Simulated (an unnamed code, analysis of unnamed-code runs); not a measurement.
# Cs_Na (0) in a 56-atom cell of Na2MoO4 (Fd-3m)

How does the lattice of Na2MoO4 (Fd-3m) respond to Cs_Na at charge 0, and which states lie at the filling edge? The model is a cell of 56 host atoms with 1 Na taken out and 1 Cs put in.

Main program and level: unnamed code; plane-wave PAW DFT, PBEsol; relaxation and single points of a defect supercell.

## (1) Set-up

The cell holds 56 atoms: 15 Na, 1 Cs, 8 Mo and 32 O. Its edges and angles: a = 9.086 Å, b = 9.086 Å, c = 9.086 Å, α = 90.0°, β = 90.0°, γ = 90.0°. It derives from Na2MoO4 (space group Fd-3m). Nearest the centre at fractional (0.375, 0.625, 0.875): Cs14 at 0.00 Å, O54 at 2.39 Å, O44 at 2.39 Å, O25 at 2.39 Å, O34 at 2.39 Å, O50 at 2.39 Å, O30 at 2.39 Å, Na4 at 3.21 Å.

Screening for the image-charge correction: ε∞ = 2.94, ε0 = 6.43, from a response run on this crystal (DFPT, PBEsol) at that run's own cell.

The cell's shortest repeat is 9.1 Å.

## (2) Relaxation, PBEsol

Each atom starts 0.05 Å or so off its site in a random direction: a symmetric start keeps its symmetry, and would miss off-centre moves and Jahn–Teller distortions. Forces are taken at the zone centre alone.

q0.relax_smeared/input.yaml

```yaml
crystal:
  lattice:
    - [9.08595436, 0.0, 0.0]
    - [0.0, 9.08595436, 0.0]
    - [0.0, 0.0, 9.08595436]
  atoms:
    - { symbol: Na, position: [0.125, 0.125, 0.125] }
    - { symbol: Na, position: [0.125, 0.625, 0.625] }
    - { symbol: Na, position: [0.625, 0.125, 0.625] }
    - { symbol: Na, position: [0.625, 0.625, 0.125] }
    - { symbol: Na, position: [0.125, 0.375, 0.375] }
    - { symbol: Na, position: [0.125, 0.875, 0.875] }
    - { symbol: Na, position: [0.625, 0.375, 0.875] }
    - { symbol: Na, position: [0.625, 0.875, 0.375] }
    - { symbol: Na, position: [0.375, 0.375, 0.125] }
    - { symbol: Na, position: [0.375, 0.875, 0.625] }
    - { symbol: Na, position: [0.875, 0.375, 0.625] }
    - { symbol: Na, position: [0.875, 0.875, 0.125] }
    - { symbol: Na, position: [0.375, 0.125, 0.375] }
    - { symbol: Cs, position: [0.375, 0.625, 0.875] }
    - { symbol: Na, position: [0.875, 0.125, 0.875] }
    - { symbol: Na, position: [0.875, 0.625, 0.375] }
    - { symbol: Mo, position: [0.0, 0.0, 0.5] }
    - { symbol: Mo, position: [0.0, 0.5, 0.0] }
    - { symbol: Mo, position: [0.5, 0.0, 0.0] }
    - { symbol: Mo, position: [0.5, 0.5, 0.5] }
    - { symbol: Mo, position: [0.25, 0.25, 0.75] }
    - { symbol: Mo, position: [0.25, 0.75, 0.25] }
    - { symbol: Mo, position: [0.75, 0.25, 0.25] }
    - { symbol: Mo, position: [0.75, 0.75, 0.75] }
    - { symbol: O, position: [0.36275191, 0.36275191, 0.86275191] }
    - { symbol: O, position: [0.36275191, 0.86275191, 0.36275191] }
    - { symbol: O, position: [0.86275191, 0.36275191, 0.36275191] }
    - { symbol: O, position: [0.86275191, 0.86275191, 0.86275191] }
    - { symbol: O, position: [0.38724809, 0.11275191, 0.11275191] }
    - { symbol: O, position: [0.38724809, 0.61275191, 0.61275191] }
    - { symbol: O, position: [0.88724809, 0.11275191, 0.61275191] }
    - { symbol: O, position: [0.88724809, 0.61275191, 0.11275191] }
    - { symbol: O, position: [0.11275191, 0.11275191, 0.38724809] }
    - { symbol: O, position: [0.11275191, 0.61275191, 0.88724809] }
    - { symbol: O, position: [0.61275191, 0.11275191, 0.88724809] }
    - { symbol: O, position: [0.61275191, 0.61275191, 0.38724809] }
    - { symbol: O, position: [0.11275191, 0.38724809, 0.11275191] }
    - { symbol: O, position: [0.11275191, 0.88724809, 0.61275191] }
    - { symbol: O, position: [0.61275191, 0.38724809, 0.61275191] }
    - { symbol: O, position: [0.61275191, 0.88724809, 0.11275191] }
    - { symbol: O, position: [0.13724809, 0.13724809, 0.86275191] }
    - { symbol: O, position: [0.13724809, 0.63724809, 0.36275191] }
    - { symbol: O, position: [0.63724809, 0.13724809, 0.36275191] }
    - { symbol: O, position: [0.63724809, 0.63724809, 0.86275191] }
    - { symbol: O, position: [0.13724809, 0.36275191, 0.63724809] }
    - { symbol: O, position: [0.13724809, 0.86275191, 0.13724809] }
    - { symbol: O, position: [0.63724809, 0.36275191, 0.13724809] }
    - { symbol: O, position: [0.63724809, 0.86275191, 0.63724809] }
    - { symbol: O, position: [0.38724809, 0.38724809, 0.38724809] }
    - { symbol: O, position: [0.38724809, 0.88724809, 0.88724809] }
    - { symbol: O, position: [0.88724809, 0.38724809, 0.88724809] }
    - { symbol: O, position: [0.88724809, 0.88724809, 0.38724809] }
    - { symbol: O, position: [0.36275191, 0.13724809, 0.63724809] }
    - { symbol: O, position: [0.36275191, 0.63724809, 0.13724809] }
    - { symbol: O, position: [0.86275191, 0.13724809, 0.13724809] }
    - { symbol: O, position: [0.86275191, 0.63724809, 0.63724809] }
  host:
    repeats: [1, 1, 1]
    atoms:
      - { symbol: Na, position: [0.125, 0.125, 0.125] }
      - { symbol: Na, position: [0.125, 0.625, 0.625] }
      # ... 54 more atoms of the perfect host
basis:
  ecutwfc: 420
  xc_grid: 2
hamiltonian:
  xc: pbesol
  pseudopotentials: { kind: paw, paw: { folder: soft_1 }, xc_functional: pbe }
kpoints:
  mp_grid: { grid: [1, 1, 1] }
scf:
  occupations: { method: fermi_dirac, width: 0.01 }
  max_iter: 100
output:
  forces: true
  charged_corrections:
    epsilon: 2.94
    static_epsilon: 6.43
    defect_position: [0.375, 0.625, 0.875]
relax:
  f_tol: 0.01
  max_steps: 80
  random_displacement: { amplitude: 0.05, seed: 3924 }
checkpoint:
  write: "../q0.relax_smeared.run"
  compress: false
  write_wavefunctions: true
  write_every: 100000
```

Launch:

```bash
$ dft run input.yaml --threads 4 --pin off --max-ram 11304MiB --backend cpu --events-out ev --progress --plain --runs-dir out
```

Numbers of over 12 decimals in the logs are rounded to 6 here.

The program printed:

```text
[... repeated set-up lines and file paths are left out, and long positions are rounded to six places ...]
Engine: dft, aarch64-unknown-linux-gnu
Pseudopotentials: kind: paw
Pseudopotential: Na, paw, valence charge 9, recommended cutoff 420 eV (normal), soft_1/Na.paw
Pseudopotential: Cs, paw, valence charge 9, recommended cutoff 420 eV (normal), soft_1/Cs.paw
Pseudopotential: Mo, paw, valence charge 14, recommended cutoff 420 eV (normal), soft_1/Mo.paw
Pseudopotential: O, paw, valence charge 6, recommended cutoff 420 eV (normal), soft_1/O.paw
Functional definition: PBEsol
  exchange = pbesol_x
  correlation = pbesol_c
Crystal: 56 atoms, lattice volume = 750.087 Å³
Basis set: ecut = 420 eV, 14771 PW (Γ), exchange–correlation on 128×128×128 points (8 copies of the dense FFT grid, shifted against one another)
Bands: 280, of which v1, the nominal top of the filled ones, is band 224 counted from 1 (223 counted from 0)
Symmetry: 1 space group operations
k-points: 1
Non-local potential: Na, projectors of the file, l = 0: 3, l = 1: 2, l = 2: 1
Non-local potential: Cs, projectors of the file, l = 0: 3, l = 1: 2, l = 2: 2, l = 3: 2
Non-local potential: Mo, projectors of the file, l = 0: 3, l = 1: 2, l = 2: 2, l = 3: 1
Non-local potential: O, projectors of the file, l = 0: 2, l = 1: 2, l = 2: 1
PAW form: soft (Blöchl's): semilocal exchange-correlation on the pseudo side does not see the compensation charge
PAW frozen core: Na, regenerated for the run's functional, and the local potential with it (the file was generated under x = pbe(κ = 0.804, μ = 0.219515), c = pbe(β = 0.066725))
PAW frozen core: Cs, regenerated for the run's functional, and the local potential with it (the file was generated under x = pbe(κ = 0.804, μ = 0.219515), c = pbe(β = 0.066725))
PAW frozen core: Mo, regenerated for the run's functional, and the local potential with it (the file was generated under x = pbe(κ = 0.804, μ = 0.219515), c = pbe(β = 0.066725))
PAW frozen core: O, regenerated for the run's functional, and the local potential with it (the file was generated under x = pbe(κ = 0.804, μ = 0.219515), c = pbe(β = 0.066725))
PAW one-centre angular grid: Na, 110 points (default); XC on 64 Gauss nodes
PAW one-centre angular grid: Cs, 194 points (default); XC on 64 Gauss nodes
PAW one-centre angular grid: Mo, 590 points (default); XC on 64 Gauss nodes
PAW one-centre angular grid: O, 110 points (default); XC on 64 Gauss nodes
Initial density: superposition of atomic densities (chi_scale 0.1, normalization cell, long waves kept (reshape's long-wave potential 0.09 eV rms))
Initial wavefunctions: pseudopotential atomic-orbital guess
Functional: x = pbesol(κ = 0.804, μ = 0.123457), c = pbesol(β = 0.046)
SCF iter   1: F=—  HF=-84931.153581 eV  |F-HF|=—  |Δ(HF+E_count)|=         —  Δρ=1.19e-1  dr2=1.99e2  ethr=3.10e-3  ⟨swp⟩=6.0  Hψ=1074  notcnv=0
preconditioner: auto → Resta (q_TF=auto, 2.504 Å⁻¹)  ε∞=3.9  [insulator: Δε(μ)=4.624 eV  Ē_g=12.886 eV  σ=0.010 eV  W_gap=1.00  n_scr=202 (ndim 8)  ℏωp=22.0 eV  f_vac=0.000  D(μ)=0.00/eV (n_scr^D=0)  ε∞_Penn≈3.9]
SCF iter   2: F=—  HF=-84892.098999 eV  |F-HF|=—  |Δ(HF+E_count)|=    3.91e1  Δρ=5.38e-2  dr2=4.94e1  ethr=3.10e-3  ⟨swp⟩=3.0  Hψ=556  notcnv=0  defer=47
SCF iter   3: F=—  HF=-84880.953680 eV  |F-HF|=—  |Δ(HF+E_count)|=    1.11e1  Δρ=1.28e-2  dr2=1.41e0  ethr=3.10e-3  ⟨swp⟩=5.0  Hψ=761  notcnv=0  defer=44
SCF iter   4: F=—  HF=-84880.644887 eV  |F-HF|=—  |Δ(HF+E_count)|=   3.09e-1  Δρ=4.32e-3  dr2=1.67e-1  ethr=3.14e-4  ⟨swp⟩=2.0  Hψ=430  notcnv=0  defer=44
SCF iter   5: F=—  HF=-84880.623529 eV  |F-HF|=—  |Δ(HF+E_count)|=   2.14e-2  Δρ=1.09e-3  dr2=1.07e-2  ethr=3.72e-5  ⟨swp⟩=3.0  Hψ=466  notcnv=0  defer=44
SCF iter   6: F=—  HF=-84880.625278 eV  |F-HF|=—  |Δ(HF+E_count)|=   1.75e-3  Δρ=4.07e-4  dr2=1.56e-3  ethr=2.40e-6  ⟨swp⟩=3.0  Hψ=466  notcnv=0  defer=44
SCF iter   7: F=—  HF=-84880.633133 eV  |F-HF|=—  |Δ(HF+E_count)|=   7.85e-3  Δρ=8.71e-5  dr2=6.77e-5  ethr=3.48e-7  ⟨swp⟩=3.0  Hψ=469  notcnv=0  defer=44
SCF iter   8: F=—  HF=-84880.633163 eV  |F-HF|=—  |Δ(HF+E_count)|=   3.03e-5  Δρ=2.63e-5  dr2=7.33e-6  ethr=1.51e-8  ⟨swp⟩=2.0  Hψ=435  notcnv=0  defer=44
SCF iter   9: F=-84880.633163 eV  HF=-84880.633163 eV  |F-HF|=1.58e-7  |Δ(HF+E_count)|=   6.61e-8  Δρ=6.12e-6  dr2=3.50e-7  ethr=5.58e-10  ⟨swp⟩=4.0  Hψ=782  notcnv=0
SCF 1 converged in 9 iterations: F = -84880.633163 eV  dr2 = 3.50e-7
  greatest PAW one-centre occupation: 0.999 electrons in one spin orbital (limit 2), on the Na atom at site 3 (counted from 0), in its partial waves of l = 0
relax step   1: F+E_penalty+E_count = -84880.63316282 eV  Δ(F+E_penalty+E_count) = +0.000e0 eV  max|allowed force component| = 4.028e0 eV/Å  Δτ_max = 0.0000 Å  (9 SCF iters, dr2 threshold 2.50e-6 eV, accepted)
[... the SCF cycles and remarks between the steps are left out from here to the last step ...]
relax step   2: F+E_penalty+E_count = -84883.54951708 eV  Δ(F+E_penalty+E_count) = -2.916e0 eV  max|allowed force component| = 1.157e0 eV/Å  Δτ_max = 0.1981 Å  (7 SCF iters, dr2 threshold 1.00e-4 eV, accepted)
relax step   3: F+E_penalty+E_count = -84884.19600128 eV  Δ(F+E_penalty+E_count) = -6.465e-1 eV  max|allowed force component| = 2.610e-1 eV/Å  Δτ_max = 0.1454 Å  (7 SCF iters, dr2 threshold 8.37e-5 eV, accepted)
relax step   4: F+E_penalty+E_count = -84884.26344987 eV  Δ(F+E_penalty+E_count) = -6.745e-2 eV  max|allowed force component| = 1.977e-1 eV/Å  Δτ_max = 0.0958 Å  (7 SCF iters, dr2 threshold 4.26e-6 eV, accepted)
relax step   5: F+E_penalty+E_count = -84884.27925289 eV  Δ(F+E_penalty+E_count) = -1.580e-2 eV  max|allowed force component| = 5.456e-3 eV/Å  Δτ_max = 0.0205 Å  (7 SCF iters, dr2 threshold 2.44e-6 eV, accepted)
iter 1 solved again at ethr=3.03e-10 eV; its pass at ethr=3.10e-3 eV (dr2=1.36e-6 eV) is discarded
SCF iter   1: F=—  HF=-84884.275645 eV  |F-HF|=—  |Δ(HF+E_count)|=         —  Δρ=1.79e-5  dr2=1.38e-6  ethr=3.03e-10  ⟨swp⟩=2.0  Hψ=941  notcnv=0  defer=46
SCF iter   2: F=—  HF=-84884.279253 eV  |F-HF|=—  |Δ(HF+E_count)|=   3.61e-3  Δρ=1.07e-5  dr2=5.32e-7  ethr=3.03e-10  ⟨swp⟩=3.0  Hψ=625  notcnv=0  defer=46
SCF iter   3: F=—  HF=-84884.279253 eV  |F-HF|=—  |Δ(HF+E_count)|=   5.58e-8  Δρ=6.18e-6  dr2=1.93e-7  ethr=1.19e-10  ⟨swp⟩=2.0  Hψ=435  notcnv=0  defer=46
SCF iter   4: F=—  HF=-84884.279253 eV  |F-HF|=—  |Δ(HF+E_count)|=   1.21e-7  Δρ=3.96e-6  dr2=1.14e-7  ethr=2.23e-11  ⟨swp⟩=4.0  Hψ=803  notcnv=0
SCF iter   5: F=-84884.279253 eV  HF=-84884.279253 eV  |F-HF|=3.67e-9  |Δ(HF+E_count)|=   1.76e-8  Δρ=1.06e-6  dr2=9.81e-9  ethr=2.23e-11  ⟨swp⟩=4.0  Hψ=720  notcnv=0
SCF 6 converged in 5 iterations: F = -84884.279253 eV  dr2 = 9.81e-9
relax step   6: F+E_penalty+E_count = -84884.27925298 eV  Δ(F+E_penalty+E_count) = -9.943e-8 eV  max|allowed force component| = 5.439e-3 eV/Å  Δτ_max = 0.0000 Å  (5 SCF iters, accepted)
NSCF: frozen V_eff on 1 k-points
the band table was solved once a step of the walk had ended and its energy, with any forces and stress, was formed, with the checks that follow a solve (1044 applications of the Hamiltonian). They found nothing against the state; [...]
SCF converged after 5 iterations
Free energy (F): -84884.279253 eV
Harris-Foulkes:  -84884.279253 eV  (|F-HF|=3.67e-9)
Internal energy: -84884.279253 eV  (E = F + TS)
E sigma→0 (E₀):  -84884.279253 eV
Fermi energy:    6.782493 eV
--- Per-component energies (eV) ---
  E_band       = -5250.624295
  E_kinetic    = 10597.934740
  E_local      = -43042.200320  (includes V_loc(G=0)·N_el)
  E_nonlocal   = 7068.848655
  E_hartree    = 14869.120002
  E_xc         = -4385.000989
  E_vxc        = -5494.057821  (∫ρ·V_xc dr)
  E_paw        = -39466.779516  (= ΣΔE_a)
  E_vpaw       = -4119.417623  (= ΣTr[D̂ρ^β])
  E_aug_tail   = 0.025398  (compensation charges beyond the density's cutoff)
  E_ewald      = -30529.995407
  E_core_change = 3.768184  (= ΣΔE_core)
  E_smearing   = -0.000000  (= −TS)
  E_closure    = -0.000000  (closes the sum)
  Σ components = -84884.279253   (vs F -84884.279253, Δ=0.00e0)
--- Forces (eV/Å), atoms counted from 1 ---
  atom   1  Na     0.00189846    -0.00020918    -0.00155659
  atom   2  Na    -0.00144483     0.00098089    -0.00115416
  [... 1 atom left out ...]
  atom   4  Na     0.00035026    -0.00119492     0.00057655
  [... 2 atoms left out ...]
  atom   7  Na     0.00005202    -0.00026337     0.00021200
  [... 1 atom left out ...]
  atom   9  Na     0.00087642    -0.00105153     0.00047358
  [... 4 atoms left out ...]
  atom  14  Cs    -0.00074574    -0.00084139    -0.00078291
  [... 10 atoms left out ...]
  atom  25  O      0.00356904     0.00315100     0.00374757
  [... 4 atoms left out ...]
  atom  30  O     -0.00315670     0.00527844     0.00465342
  [... 3 atoms left out ...]
  atom  34  O      0.00486491     0.00421598    -0.00292613
  [... 9 atoms left out ...]
  atom  44  O     -0.00525482    -0.00186088     0.00480792
  [... 5 atoms left out ...]
  atom  50  O     -0.00320269    -0.00316830    -0.00296571
  [... 3 atoms left out ...]
  atom  54  O      0.00388136    -0.00325944    -0.00438524
  [... 2 atoms left out ...]
  max |Σ_I F_I| component: 5.92e-5 eV/Å
--- Band table (eV) ---
  k-point 0: bands = ["-55.6452", "-55.6448", "-55.6447", "-55.6444", [... 272 left out ...] "14.5020", "14.5390", "14.6972", "14.7408"]
--- Relaxed structure (6 steps of the walk, 6 accepted, 0 SCFs on fresh bases) ---
  F+E_penalty+E_count = -84884.27925298 eV   max|allowed force component| = 5.439e-3 eV/Å
  atoms:
    - { symbol: Na, position: [0.127166, 0.124029, 0.121754] }
    - { symbol: Na, position: [0.120313, 0.626567, 0.620761] }
    [... 1 atom left out ...]
    - { symbol: Na, position: [0.628406, 0.621309, 0.128846] }
    [... 2 atoms left out ...]
    - { symbol: Na, position: [0.628287, 0.369949, 0.877335] }
    [... 1 atom left out ...]
    - { symbol: Na, position: [0.376823, 0.369963, 0.128805] }
    [... 4 atoms left out ...]
    - { symbol: Cs, position: [0.374421, 0.624315, 0.874968] }
    [... 10 atoms left out ...]
    - { symbol: O, position: [0.369118, 0.323793, 0.869666] }
    [... 4 atoms left out ...]
    - { symbol: O, position: [0.379344, 0.618844, 0.574411] }
    [... 3 atoms left out ...]
    - { symbol: O, position: [0.073871, 0.618884, 0.879751] }
    [... 9 atoms left out ...]
    - { symbol: O, position: [0.674906, 0.628893, 0.869662] }
    [... 5 atoms left out ...]
    - { symbol: O, position: [0.379105, 0.924702, 0.879613] }
    [... 3 atoms left out ...]
    - { symbol: O, position: [0.369309, 0.628919, 0.175420] }
    [... 2 atoms left out ...]
```

It took 28 s on 4 threads of Arm Neoverse V1, shared host; peak memory 0.92 GiB.

The steps of the relaxation:

```tsv
step	energy less that of the first step (eV)	largest force component (eV/Å)
1	0.0000	4.0280
2	-2.9164	1.1570
3	-3.5628	0.2610
4	-3.6303	0.1977
5	-3.6461	0.0055
6	-3.6461	0.0054
```

The atoms that moved most (Å, from the sites as typed, ahead of the random displacement, the mean shift of all atoms taken out):

```tsv
atom	dx	dy	dz	length
O50	-0.067	0.349	-0.067	0.362
O54	0.066	-0.067	0.349	0.362
O44	0.349	-0.067	0.065	0.361
O34	-0.347	0.065	-0.066	0.359
O30	-0.065	0.064	-0.346	0.358
O25	0.065	-0.345	0.065	0.357
Mo22	-0.015	0.016	0.128	0.130
Mo24	0.128	0.016	-0.016	0.130
```

The largest force component ends at 0.0054 eV/Å, within the tolerance of 0.01 eV/Å. The energy fell by 3.65 eV, counted from the randomly displaced start.

Neighbours of Cs14 at the end:

```tsv
atom	distance (Å)
O50	2.730
O54	2.731
O44	2.731
O25	2.731
O34	2.732
O30	2.732
Na4	3.263
Na10	3.264
Na6	3.264
Na9	3.265
Na7	3.265
Na2	3.266
```

(Continued in part 2 of 2.)

[Logs are printed without paths, hosts, clocks, repeated set-up lines and the standing remarks that a program may print on its own settings, such as how far it seeks lower states.]

[Hosts, paths, dates, database ids (printed as entryN), source tags and the programs' standing remarks are cut or masked in the printed files.]

[A defect's name tells the site on which it was built; relaxed atoms can leave that site.]

[For some hosts the program warned that the k-mesh of the response run may be too coarse for force constants and the static dielectric constant; such warnings are not shown here.]
